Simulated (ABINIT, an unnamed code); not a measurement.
# SnS2 (Berndtite-2T): G0W0 on several meshes in ABINIT

Wanted: mesh dependence and cost of G0W0 for SnS2 (Berndtite-2T).

Main program and level: ABINIT 10.8.3; PBE and many-body steps on it, plane waves.

The database entry behind the starting cell differs from later determinations by our own check (c about 0.5 % short), so it need not match the best structure at ambient conditions.

### Step 1. Starting point

The structure is trigonal, space group P-3m1 (No. 164). Conventional cell: a = 3.639 Å, b = 3.639 Å, c = 5.868 Å, α = 90.00°, β = 90.00°, γ = 120.00°. Nearest to Sn lie 6 S at 2.56 Å. Nearest to S lie 3 Sn at 2.56 Å. Farther neighbours and most contacts between anions are not listed.

The cell and positions come from the Crystallography Open Database and are kept as given unless a step says otherwise.

### Step 2. Empty states on the mesh, 3×3×4 mesh, 457 bands

This step: ABINIT 10.8.3; DFT, PBE, plane waves, norm-conserving pseudopotentials.

The sums over transitions need many empty states on a uniform mesh; this step solves for them.

Contents of run.abi:

```
acell 3*1.0 Angstrom
rprim 
  3.639000000016 -0.000000000004 0.000000000000
  -1.819500000005 3.151466444388 0.000000000000
  0.000000000000 0.000000000000 5.868000000000
ntypat 2
znucl 50 16
natom 3
typat 1 2 2
xred 
  0.000000000000 0.000000000000 0.000000000000
  0.333333333333 0.666666666667 0.250000000000
  0.666666666667 0.333333333333 0.750000000000
pp_dirpath "pseudos"
pseudos "Sn.upf, S.upf"
ecut 38
ngkpt 3 3 4
nshiftk 1
shiftk 0 0 0
kptopt 1
chksymbreak 0
irdden 1
istwfk *1
nband 457
prtvol 0
optdriver 6
gwr_task "HDIAGO"
paral_kgb 0
occopt 1
indata_prefix "in"
outdata_prefix "out"
tmpdata_prefix "tmp"
```

Launch:

```bash
OMP_NUM_THREADS=1 mpirun -n 8 abinit run.abi > log
```

What it wrote:

```text
.Version 10.8.3 of ABINIT. v10.8.2 released Aug 2026.

 Symmetries : space group P-3 m 1 (#164); Bravais hP (primitive hexag.)
[... echo of the input left out ...]
== DATASET  1 ==================================================================
-   mpi_nproc: 8, omp_nthreads: 1 (-1 if OMP is not activated)

--- !DatasetInfo
iteration_state: {dtset: 1, }
dimensions: {natom: 3, nkpt: 10, mband: 457, nsppol: 1, nspinor: 1, nspden: 1, mpw: 5155, }
cutoff_energies: {ecut:  38.0, pawecutdg:  -1.0, }
[...]
Indirect band gap semiconductor
 Fundamental gap:     1.733 (eV)
   VBM:     4.862 (eV) at k: [ 0.0000E+00,  0.0000E+00,  0.0000E+00]
   CBM:     6.594 (eV) at k: [-3.3333E-01,  0.0000E+00,  2.5000E-01]
 Direct gap:         1.967 (eV) at k: [ 0.0000E+00,  0.0000E+00,  0.0000E+00]

== END DATASET(S) ==============================================================
================================================================================

 -outvars: echo values of variables after computation  --------
           etotal      0.0000000000E+00
            nband         457
             nkpt          10
          spgroup         164
 [... the other variables as echoed above ...]

 Calculation completed.
```

The job ended after 6.8 min (8 MPI ranks of Arm Neoverse N1, shared host; peak memory 12 GiB).

Numbers from this step:

```yaml
gap: 1.733 eV
k_of_the_valence_top: 0, 0, 0
k_of_the_conduction_bottom: -0.3333, 0, 0.25
least_direct_gap: 1.967 eV
k_points_computed: 10
lowest_point_of_the_top_converged_band_above_the_valence_top: 188.3102 eV
```

On this mesh the gap is 1.733 eV.

The density comes from a self-consistent run that is not shown.

### Step 3. Screening, 3×3×4 mesh, 193 bands, screening to 176.9 eV

The RPA dielectric matrix is built and inverted for each q.

This step: RPA screening on PBE, plane waves, norm-conserving pseudopotentials.

Changes to run.abi since step 2:

```diff
@@ -21,10 +21,11 @@
 chksymbreak 0
-irdden 1
 istwfk *1
-nband 457
-prtvol 0
-optdriver 6
-gwr_task "HDIAGO"
-paral_kgb 0
 occopt 1
+irdwfk 1
+optdriver 3
+nband 193
+ecuteps 6.5
+inclvkb 2
+awtr 1
+symchi 1
 indata_prefix "in"
```

What it wrote:

```text
.Version 10.8.3 of ABINIT. v10.8.2 released Aug 2026.

 Symmetries : space group P-3 m 1 (#164); Bravais hP (primitive hexag.)
[... echo of the input left out ...]
== DATASET  1 ==================================================================
-   mpi_nproc: 8, omp_nthreads: 1 (-1 if OMP is not activated)

--- !DatasetInfo
iteration_state: {dtset: 1, }
dimensions: {natom: 3, nkpt: 10, mband: 193, nsppol: 1, nspinor: 1, nspden: 1, mpw: 5155, }
cutoff_energies: {ecut:  38.0, pawecutdg:  -1.0, }
electrons: {nelect:   3.40000000E+01, charge:   0.00000000E+00, occopt:   1.00000000E+00, tsmear:   1.00000000E-02, }

 SCREENING: Calculation of the susceptibility and dielectric matrices

 Based on a program developped by R.W. Godby, V. Olevano, G. Onida, and L. Reining.
 Incorporated in ABINIT by V. Olevano, G.-M. Rignanese, and M. Torrent.
.Using double precision arithmetic ; gwpc =  8

[... cell and pseudopotentials left out ...]
--------------------------------------------------------------------------------

 ==== K-mesh for the wavefunctions ====
 Number of points in the irreducible wedge :    10
[... list of points left out ...]
 Together with 12 symmetry operations and time-reversal symmetry
 yields    36 points in the full Brillouin Zone.

 ==== Q-mesh for the screening function ====
 Number of points in the irreducible wedge :    10
[... list of points left out ...]
 Together with 12 symmetry operations and time-reversal symmetry
 yields    36 points in the full Brillouin Zone.

 setmesh: FFT mesh size selected  =    24x   24x   45
          total number of points  =        25920

 vcoul_init : cutoff-mode = AUXILIARY_FUNCTION
 q-points for optical limit:   1
     1)      0.000010    0.000020    0.000030

- screening: taking advantage of time-reversal symmetry
- Maximum band index for partially occupied states nbvw = 17
- Remaining bands to be divided among processors   nbcw = 176
- Number of bands treated by each node ~22

 Number of electrons calculated from density =   34.0000; Expected =   34.0000
 average of density, n =  0.074868
 r_s =    1.4719
 omega_plasma =   26.3939 [eV]

 calculating chi0 at frequencies [eV] :
  1    0.000000E+00    0.000000E+00
  2    0.000000E+00    2.639395E+01

--------------------------------------------------------------------------------
  q-point number  1        q = ( 0.000000, 0.000000, 0.000000) [r.l.u.]
--------------------------------------------------------------------------------
[... chi0 elements left out ...]
 For q-point:  0.000010 0.000020 0.000030
  dielectric constant =  10.8508
  dielectric constant without local fields =  12.6274

  Average fulfillment of the sum rule on Im[epsilon] for q-point    1 :     74.98  [%]
[... wings left out ...]
  q-point number  2        q = ( 0.333333, 0.000000, 0.000000) [r.l.u.]
--------------------------------------------------------------------------------
[... chi0 elements left out ...]
  Average fulfillment of the sum rule on Im[epsilon] for q-point    2 :     78.67  [%]

 [... 8 further q-points ...]
```

It took 3 min on 8 MPI ranks; peak memory 2.2 GiB; 24 min of CPU time.

Numbers from this step:

```
ε∞ with local fields, on this mesh, along the program's q direction : 10.85
the same without local fields                                       : 12.63
plasma frequency                                                    : 26.39 eV
plane waves in the screening matrix                                 : 373
```

Local fields lower ε∞ by 14 %. On a Γ-centred mesh this coarse the value itself is usually too large, while a short band sum pulls it down.

### Step 4. 3×3×4

The self-energy is evaluated for the states that the input lists, and the levels follow from it, in one-shot runs by the linearised quasiparticle equation.

This step: G0W0 on PBE, plane waves, norm-conserving pseudopotentials.

Changes to run.abi since step 3:

```diff
@@ -24,8 +24,17 @@
 irdwfk 1
-optdriver 3
+optdriver 4
 nband 193
+gwcalctyp 0
+ecutsigx 38
+symsigma 1
+nkptgw 2
+kptgw 
+  0.0000000000 0.0000000000 0.0000000000
+  -0.3333333333 0.0000000000 0.2500000000
+bdgw 
+  15 19
+  16 19
 ecuteps 6.5
-inclvkb 2
-awtr 1
-symchi 1
+irdscr 1
+ppmodel 1
 indata_prefix "in"
```

What it wrote:

```text
.Version 10.8.3 of ABINIT. v10.8.2 released Aug 2026.

 Symmetries : space group P-3 m 1 (#164); Bravais hP (primitive hexag.)
[... echo of the input left out ...]
== DATASET  1 ==================================================================
-   mpi_nproc: 8, omp_nthreads: 1 (-1 if OMP is not activated)

--- !DatasetInfo
iteration_state: {dtset: 1, }
dimensions: {natom: 3, nkpt: 10, mband: 193, nsppol: 1, nspinor: 1, nspden: 1, mpw: 5155, }
cutoff_energies: {ecut:  38.0, pawecutdg:  -1.0, }
electrons: {nelect:   3.40000000E+01, charge:   0.00000000E+00, occopt:   1.00000000E+00, tsmear:   1.00000000E-02, }

 SIGMA: Calculation of the GW corrections

 Based on a program developped by R.W. Godby, V. Olevano, G. Onida, and L. Reining.
 Incorporated in ABINIT by V. Olevano, G.-M. Rignanese, and M. Torrent.
.Using double precision arithmetic ; gwpc =  8

[... cell and pseudopotentials left out ...]
--------------------------------------------------------------------------------

 ==== K-mesh for the wavefunctions ====
 Number of points in the irreducible wedge :    10
[... list of points left out ...]
 Together with 12 symmetry operations and time-reversal symmetry
 yields    36 points in the full Brillouin Zone.

 ==== Q-mesh for screening function ====
 Number of points in the irreducible wedge :    10
[... list of points left out ...]
 Together with 12 symmetry operations and time-reversal symmetry
 yields    36 points in the full Brillouin Zone.

 vcoul_init : cutoff-mode = AUXILIARY_FUNCTION
 q-points for optical limit:   1
     1)      0.000010    0.000020    0.000030
 setmesh: FFT mesh size selected  =    36x   36x   64
          total number of points  =        82944

 Number of electrons calculated from density =   34.0000; Expected =   34.0000
 average of density, n =  0.074868
 r_s =    1.4719
 omega_plasma =   26.3939 [eV]

 === KS Band Gaps ===
  >>>> For spin  1
   Minimum direct gap =   1.9668 [eV], located at k-point      :   0.0000  0.0000  0.0000
   Fundamental gap    =   1.7326 [eV], Top of valence bands at :   0.0000  0.0000  0.0000
                                       Bottom of conduction at :  -0.3333  0.0000  0.2500
 SIGMA fundamental parameters:
 PLASMON POLE MODEL  1
 number of plane-waves for SigmaX                 5155
 number of plane-waves for SigmaC and W            373
 number of plane-waves for wavefunctions          5155
 number of bands                                   193
 number of independent spin polarizations            1
 number of spinorial components                      1
 number of k-points in IBZ                          10
 number of q-points in IBZ                          10
 number of symmetry operations                      12
 number of k-points in BZ                           36
 number of q-points in BZ                           36
 number of frequencies for dSigma/dE                 9
 frequency step for dSigma/dE [eV]                0.25
 number of omega for Sigma on real axis              0
 max omega for Sigma on real axis  [eV]           0.00
 zcut for avoiding poles [eV]                     0.10

 EPSILON^-1 parameters (SCR file):
 dimension of the eps^-1 matrix on file            373
 dimension of the eps^-1 matrix used               373
 number of plane-waves for wavefunctions          5155
 number of bands                                   193
 number of q-points in IBZ                          10
 number of frequencies                               2
 number of real frequencies                          1
 number of imag frequencies                          1

 matrix elements of self-energy operator (all in [eV])

 Perturbative Calculation

--- !SelfEnergy_ee
iteration_state: {dtset: 1, }
kpoint     : [   0.000,    0.000,    0.000, ]
spin       : 1
KS_gap     :    1.967
QP_gap     :    2.990
Delta_QP_KS:    1.023
data: !SigmaeeData |
     Band     E0 <VxcDFT>   SigX SigC(E0)      Z dSigC/dE  Sig(E)    E-E0       E
       15   4.476 -13.684 -16.146   1.769   0.775  -0.290 -14.222  -0.538   3.938
       16   4.476 -13.684 -16.146   1.769   0.775  -0.290 -14.222  -0.538   3.938
       17   4.862 -13.525 -15.648   1.427   0.780  -0.282 -14.068  -0.543   4.319
       18   6.828 -13.105  -9.127  -3.382   0.804  -0.243 -12.625   0.480   7.308
       19   8.516 -10.945  -6.271  -4.123   0.814  -0.228 -10.497   0.448   8.964

--- !SelfEnergy_ee
iteration_state: {dtset: 1, }
kpoint     : [  -0.333,    0.000,    0.250, ]
spin       : 1
KS_gap     :    2.150
QP_gap     :    3.179
Delta_QP_KS:    1.029
data: !SigmaeeData |
     Band     E0 <VxcDFT>   SigX SigC(E0)      Z dSigC/dE  Sig(E)    E-E0       E
       16   4.028 -13.011 -15.554   1.775   0.779  -0.283 -13.609  -0.599   3.429
       17   4.444 -13.515 -15.948   1.719   0.776  -0.288 -14.069  -0.555   3.889
       18   6.594 -12.705  -8.907  -3.207   0.803  -0.245 -12.230   0.475   7.069
       19   9.768 -11.195  -6.414  -4.215   0.807  -0.239 -10.738   0.457  10.225

== END DATASET(S) ==============================================================
================================================================================

 -outvars: echo values of variables after computation  --------
           etotal      0.0000000000E+00
            nband         193
             nkpt          10
          spgroup         164
 [... the other variables as echoed above ...]

 Calculation completed.
```

Wall time 48 s (8 MPI ranks); peak memory 2.2 GiB; 6.4 min of CPU time.

Numbers from this step:

* G0W0 gap on the points computed: 2.75 eV
* starting gap on the mesh: 1.733 eV
* k of the valence top: 0, 0, 0
* k of the conduction bottom: -0.3333, 0, 0.25
* Z at the valence top: 0.78
* Z at the conduction bottom: 0.803
* least direct G0W0 gap on the computed points: 2.989 eV

The gap on the mesh goes from 1.73 eV to 2.75 eV, a correction of +1.02 eV.

### Step 5. Empty states on the mesh, 3×3×2 mesh, 201 bands

This step: DFT, PBE, plane waves, norm-conserving pseudopotentials.

Changes to run.abi since step 4:

```diff
@@ -16,3 +16,3 @@
 ecut 38
-ngkpt 3 3 4
+ngkpt 3 3 2
 nshiftk 1
@@ -21,20 +21,10 @@
 chksymbreak 0
+irdden 1
 istwfk *1
+nband 201
+prtvol 0
+optdriver 6
+gwr_task "HDIAGO"
+paral_kgb 0
 occopt 1
-irdwfk 1
-optdriver 4
-nband 193
-gwcalctyp 0
-ecutsigx 38
-symsigma 1
-nkptgw 2
-kptgw 
-  0.0000000000 0.0000000000 0.0000000000
-  -0.3333333333 0.0000000000 0.2500000000
-bdgw 
-  15 19
-  16 19
-ecuteps 6.5
-irdscr 1
-ppmodel 1
 indata_prefix "in"
```

What it wrote:

```text
[banner, memory and clock lines left out]
.Version 10.8.3 of ABINIT. v10.8.2 released Aug 2026.

 Symmetries : space group P-3 m 1 (#164); Bravais hP (primitive hexag.)
[... echo of the input left out ...]
== DATASET  1 ==================================================================
-   mpi_nproc: 8, omp_nthreads: 1 (-1 if OMP is not activated)

--- !DatasetInfo
iteration_state: {dtset: 1, }
dimensions: {natom: 3, nkpt: 6, mband: 201, nsppol: 1, nspinor: 1, nspden: 1, mpw: 5155, }
cutoff_energies: {ecut:  38.0, pawecutdg:  -1.0, }
[...]
Integrated=    3.4000E+01

 === KS gaps after direct diagonalization ===
 Indirect band gap semiconductor
 Fundamental gap:     1.903 (eV)
   VBM:     4.862 (eV) at k: [ 0.0000E+00,  0.0000E+00,  0.0000E+00]
   CBM:     6.765 (eV) at k: [ 3.3333E-01,  0.0000E+00,  5.0000E-01]
 Direct gap:         1.967 (eV) at k: [ 0.0000E+00,  0.0000E+00,  0.0000E+00]

== END DATASET(S) ==============================================================

 -outvars: echo values of variables after computation  --------
           etotal      0.0000000000E+00
            nband         201
             nkpt           6
          spgroup         164
 [... the other variables as echoed above ...]

 Calculation completed.
```

The job ended after 4 min (8 MPI ranks; peak memory 10 GiB; 31 min of CPU time).

This step gave:

| Item | Value |
| --- | --- |
| gap | 1.903 eV |
| k of the valence top | 0, 0, 0 |
| k of the conduction bottom | 0.3333, 0, 0.5 |
| least direct gap | 1.967 eV |
| k points computed | 6 |
| lowest point of the top converged band, above the valence top | 99.2202 eV |

On this mesh the gap is 1.903 eV.

### Step 6. Screening, 3×3×2 mesh, 193 bands, screening to 176.9 eV

This step: RPA screening on PBE, plane waves, norm-conserving pseudopotentials.

Changes to run.abi since step 5:

```diff
@@ -21,10 +21,11 @@
 chksymbreak 0
-irdden 1
 istwfk *1
-nband 201
-prtvol 0
-optdriver 6
-gwr_task "HDIAGO"
-paral_kgb 0
 occopt 1
+irdwfk 1
+optdriver 3
+nband 193
+ecuteps 6.5
+inclvkb 2
+awtr 1
+symchi 1
 indata_prefix "in"
```

What it wrote:

```text
.Version 10.8.3 of ABINIT. v10.8.2 released Aug 2026.

 Symmetries : space group P-3 m 1 (#164); Bravais hP (primitive hexag.)
[... echo of the input left out ...]
== DATASET  1 ==================================================================
-   mpi_nproc: 8, omp_nthreads: 1 (-1 if OMP is not activated)

--- !DatasetInfo
iteration_state: {dtset: 1, }
dimensions: {natom: 3, nkpt: 6, mband: 193, nsppol: 1, nspinor: 1, nspden: 1, mpw: 5155, }
cutoff_energies: {ecut:  38.0, pawecutdg:  -1.0, }
electrons: {nelect:   3.40000000E+01, charge:   0.00000000E+00, occopt:   1.00000000E+00, tsmear:   1.00000000E-02, }

 SCREENING: Calculation of the susceptibility and dielectric matrices

 Based on a program developped by R.W. Godby, V. Olevano, G. Onida, and L. Reining.
 Incorporated in ABINIT by V. Olevano, G.-M. Rignanese, and M. Torrent.
.Using double precision arithmetic ; gwpc =  8

[... cell and pseudopotentials left out ...]
--------------------------------------------------------------------------------

 ==== K-mesh for the wavefunctions ====
 Number of points in the irreducible wedge :     6
[... list of points left out ...]
 Together with 12 symmetry operations and time-reversal symmetry
 yields    18 points in the full Brillouin Zone.

 ==== Q-mesh for the screening function ====
 Number of points in the irreducible wedge :     6
[... list of points left out ...]
 Together with 12 symmetry operations and time-reversal symmetry
 yields    18 points in the full Brillouin Zone.

 setmesh: FFT mesh size selected  =    24x   24x   45
          total number of points  =        25920

 vcoul_init : cutoff-mode = AUXILIARY_FUNCTION
 q-points for optical limit:   1
     1)      0.000010    0.000020    0.000030

- screening: taking advantage of time-reversal symmetry
- Maximum band index for partially occupied states nbvw = 17
- Remaining bands to be divided among processors   nbcw = 176
- Number of bands treated by each node ~22

 Number of electrons calculated from density =   34.0000; Expected =   34.0000
 average of density, n =  0.074868
 r_s =    1.4719
 omega_plasma =   26.3939 [eV]

 calculating chi0 at frequencies [eV] :
  1    0.000000E+00    0.000000E+00
  2    0.000000E+00    2.639395E+01

--------------------------------------------------------------------------------
  q-point number  1        q = ( 0.000000, 0.000000, 0.000000) [r.l.u.]
--------------------------------------------------------------------------------
[... chi0 elements left out ...]
 For q-point:  0.000010 0.000020 0.000030
  dielectric constant =  11.0357
  dielectric constant without local fields =  12.8446

  Average fulfillment of the sum rule on Im[epsilon] for q-point    1 :     75.00  [%]
[... wings left out ...]
  q-point number  2        q = ( 0.333333, 0.000000, 0.000000) [r.l.u.]
--------------------------------------------------------------------------------
[... chi0 elements left out ...]
  Average fulfillment of the sum rule on Im[epsilon] for q-point    2 :     78.68  [%]

 [... 4 further q-points ...]
```

Run time: 90 s. Hardware: 8 MPI ranks; peak memory 1.6 GiB.

This step gave:

```
ε∞ with local fields, on this mesh, along the program's q direction : 11.04
the same without local fields                                       : 12.84
plasma frequency                                                    : 26.39 eV
plane waves in the screening matrix                                 : 373
```

(Part 1 of 2 ends here.)

[Paths, hosts, dates, memory and timing lines, banners, echoed tables and standing remarks are left out of the program output.]

[Logs are printed without paths, hosts, clocks, repeated set-up lines and the standing remarks that a program may print on its own settings, such as how far it seeks lower states.]

[Runs of the session that timed out or met a known fault of the program may be left out.]

[Hosts, paths, dates, database ids (printed as entryN), source tags and the programs' standing remarks are cut or masked in the printed files.]

[G0W0 gaps are taken among the corrected bands and points alone; a level outside them can change the order at an edge.]

[Where the unnamed code stands beside ABINIT at settings called matched, ABINIT's density can come from a denser mesh and the files from another edition; pairs whose starting gaps differed by over 0.03 eV were left out, so agreement reads better than it is.]
